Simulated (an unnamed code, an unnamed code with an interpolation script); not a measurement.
Rows from a G0W0 calculation on TlInSe2 (I4/mcm) (unnamed code; G0W0 on LDA, plane waves, PAW; PAW set soft_1; 4×4×4 mesh, 747 empty bands, screening to 130 eV, PAW set soft_1 files), in eV. Spin-orbit coupling is left out.

| row | k | band | start | Σx | Σc at the solution | Vxc |
| --- | --- | --- | --- | --- | --- | --- |
| A | (-0.500, -0.500, -0.500) | v2 | 6.758 | -17.229 | 1.914 | -14.890 |
| B | (-0.500, -0.500, -0.500) | c1 | 8.069 | -8.046 | -3.205 | -11.616 |
| C | (-0.500, -0.500, -0.500) | c2 | 9.824 | -10.994 | -4.066 | -15.565 |
| D | (-0.500, -0.500, -0.500) | v1 | 7.643 | -17.408 | 0.931 | -16.109 |
| E | (-0.500, -0.500, -0.500) | v3 | 6.083 | -17.156 | 1.915 | -14.816 |
| F | (-0.500, -0.500, -0.500) | c3 | 10.049 | -8.719 | -3.637 | -12.740 |

Question: Work out each quasiparticle level and how far it moved.

The quasiparticle equation reads E = start + Σx + Σc(E) − Vxc.

```
row  E (eV)  shift (eV)
  A   6.332      −0.426
  B   8.433      +0.364
  C  10.328      +0.505
  D   7.276      −0.368
  E   5.657      −0.425
  F  10.433      +0.384
```

The gap over the computed points goes from 0.43 eV to 1.16 eV.

Limits: not at the basis limit; no spin-orbit coupling.

Measured cost: 2.1 min on 1 × NVIDIA H100 80GB HBM3 (shared by up to 6 runs) with 2 threads of AMD EPYC 7R13 (Zen 3), shared host (unnamed code, G0W0, LDA, TlInSe2, 8 atoms, k-mesh 4×4×4, cutoff 420 eV, 747 empty bands, screening cutoff 130 eV, contour deformation).

[Paths, hosts, dates, memory and timing lines, banners, echoed tables and standing remarks are left out of the program output.]

[Logs are printed without paths, hosts, clocks, repeated set-up lines and the standing remarks that a program may print on its own settings, such as how far it seeks lower states.]

[Runs of the session that timed out or met a known fault of the program may be left out.]

[Hosts, paths, dates, database ids (printed as entryN), source tags and the programs' standing remarks are cut or masked in the printed files.]
